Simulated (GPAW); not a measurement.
Consider MgSe (P6_3mc).

```xyz
4
Lattice="4.2215 0.0000 0.0000 -2.1107 3.6559 0.0000 0.0000 0.0000 6.8167" Properties=species:S:1:pos:R:3 pbc="T T T"
Se    0.0000    2.4373    2.5678
Se    2.1107    1.2186    5.9761
Mg    0.0000    2.4373    6.8052
Mg    2.1107    1.2186    3.3969
```

Absorber: atom 1, with 4 Mg at 2.57 Å (tetrahedral, site symmetry 3m). Method: GPAW, LDA, full core hole (charged cell), 12-atom cell with 7.3 Å between holes, 2×2×2 k points, dipole transitions, Gaussian full width 2.33 eV up to 4 eV, rising linearly to 3.5 eV at 25 eV.

Question: Where do the maxima of the Se K edge fall?

Main maxima up to 30 eV above the zero (height): 4.4 eV (1.55), 13.6 eV (1.11), 17.8 eV (1.16) and 24.6 eV (0.88). A K edge sees empty p states on the absorber. 

The Se K spectrum (energy from the lowest empty level; intensity scaled to a mean of 1 over the first 20 eV; polarised curves are means over the symmetry-equivalent atoms):

```tsv
E (eV)	isotropic	ε ⊥ c	ε ∥ c
-2.0	0.00	0.00	0.00
-1.4	0.00	0.00	0.00
-0.8	0.01	0.00	0.01
-0.2	0.03	0.02	0.03
0.4	0.10	0.09	0.11
1.0	0.27	0.26	0.29
1.6	0.56	0.56	0.57
2.2	0.93	0.95	0.88
2.8	1.25	1.31	1.14
3.4	1.46	1.53	1.32
4.0	1.54	1.58	1.46
4.6	1.55	1.51	1.62
5.2	1.51	1.41	1.70
5.8	1.40	1.30	1.59
6.4	1.21	1.18	1.27
7.0	1.00	1.04	0.93
7.6	0.85	0.93	0.69
8.2	0.78	0.86	0.61
8.8	0.75	0.81	0.64
9.4	0.74	0.75	0.71
10.0	0.74	0.70	0.81
10.6	0.77	0.70	0.90
11.2	0.84	0.77	0.99
11.8	0.93	0.87	1.06
12.4	1.02	0.99	1.09
13.0	1.09	1.10	1.07
13.6	1.11	1.16	1.01
14.2	1.08	1.15	0.94
14.8	1.03	1.10	0.89
15.4	0.99	1.04	0.87
16.0	1.00	1.03	0.94
16.6	1.07	1.06	1.09
17.2	1.13	1.08	1.25
17.8	1.16	1.07	1.34
18.4	1.13	1.04	1.30
19.0	1.05	1.00	1.16
19.6	0.97	0.97	0.98
20.2	0.91	0.95	0.83
20.8	0.86	0.93	0.72
21.4	0.83	0.92	0.65
22.0	0.81	0.90	0.63
22.6	0.81	0.89	0.65
23.2	0.83	0.89	0.72
23.8	0.86	0.88	0.83
24.4	0.88	0.86	0.92
25.0	0.88	0.82	0.98
25.6	0.84	0.77	0.98
26.2	0.79	0.72	0.92
26.8	0.73	0.68	0.85
27.4	0.68	0.64	0.77
28.0	0.64	0.61	0.70
28.6	0.60	0.58	0.64
29.2	0.57	0.56	0.60
29.8	0.55	0.55	0.56
30.4	0.55	0.56	0.54
31.0	0.57	0.59	0.53
31.6	0.60	0.62	0.56
```

The script folds with a Gaussian, whereas the core hole's own line is a Lorentzian, so the onset is too steep and the first peak too high. The mesh is coarse (0.52 Å⁻¹ between points), so small maxima may be mesh ripples. The structure is a computed Materials Project entry and may be a hypothetical form.

What the underlying runs cost (GPAW, LDA, MgSe, cutoff 430 eV), all on 2 MPI ranks of Arm Neoverse V2, shared host:

| run | atoms | k-mesh | spectrum's k-mesh | empty bands | core hole | wall time |
| --- | --- | --- | --- | --- | --- | --- |
| SCF | 4 | 7×7×4 | – | – | – | 43 s |
| core-level spectrum | 12 | 2×2×2 | 2×2×2 | 190 | FCH | 3.7 min |

[Banner, clock and machine lines of the logs are left out without a mark of their own.]

[Logs are printed without paths, hosts, clocks, repeated set-up lines and the standing remarks that a program may print on its own settings, such as how far it seeks lower states.]

[Hosts, paths, dates, database ids (printed as entryN), source tags and the programs' standing remarks are cut or masked in the printed files.]

[Lists of maxima count a maximum above −3 eV only where it reaches 4 % of the highest in the window and stands out from its surroundings by 2 % of it (1.5 % where it reaches 55 %); shoulders and weaker maxima are passed over, and of the rest the first, up to two pre-edge ones and the few strongest are named.]
